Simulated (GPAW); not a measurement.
```xyz
10
Lattice="3.151 -3.454 0.000 3.151 3.454 0.000 -2.756 0.000 5.593" Properties=species:S:1:pos:R:3 pbc="T T T" subject="O K ELNES/XANES of NaHCO2 (C2/c) from DFT" method="X-ray absorption from dipole matrix elements to empty bands, plane-wave PAW LDA (and 1 further level or step)" program="GPAW 26.7.0" settings_of_one_run="absorber element O, edge K, core hole FCH, cutoff 500 eV, 4×4×3 k-mesh, smearing width 0.02 eV, charge keyword 0 e, hole distance 4.676 Å, k mesh spectrum 5×5×4, empty bands 75, core width tabulated 0.1559 eV" cost="3 runs, 96 s in all on 4 MPI ranks of Intel Xeon Platinum 8488C (Sapphire Rapids), shared host (the runs of this entry)" notes="The holes are only 4.7 Å apart, so the shape is probably not converged with cell size; no larger cell was run here. The mesh is coarse (0.29 Å⁻¹ between points), so small maxima may be mesh ripples. The structure is a computed Materials Project entry and may be a hypothetical form." absorber_and_edge="O K, atom 3 of the ground-state input (counted from 1)" surroundings="1 C at 1.27 Å (terminal, site symmetry 1)" highest_intensity_below_16_ev="0.0 eV above the zero, height 2.34" photon_energy_of_the_zero_with_the_added_terms="526.9 eV (raw 535.7 eV; LDA puts this hole about 4 eV below PBE, itself good to a few eV)"
Na    2.462   -2.504    1.398
Na    1.085    2.504    4.194
O     1.403    2.127    1.788
O     3.521    2.127    1.008
O     0.026   -2.127    4.584
O     2.144   -2.127    3.805
C     2.462    1.543    1.398
C     1.085   -1.543    4.194
H     2.462    0.430    1.398
H     1.085   -0.430    4.194
```

[Logs are printed without paths, hosts, clocks, repeated set-up lines and the standing remarks that a program may print on its own settings, such as how far it seeks lower states.]

[Hosts, paths, dates, database ids (printed as entryN), source tags and the programs' standing remarks are cut or masked in the printed files.]

[Lists of maxima count a maximum above −3 eV only where it reaches 4 % of the highest in the window and stands out from its surroundings by 2 % of it (1.5 % where it reaches 55 %); shoulders and weaker maxima are passed over, and of the rest the first, up to two pre-edge ones and the few strongest are named.]
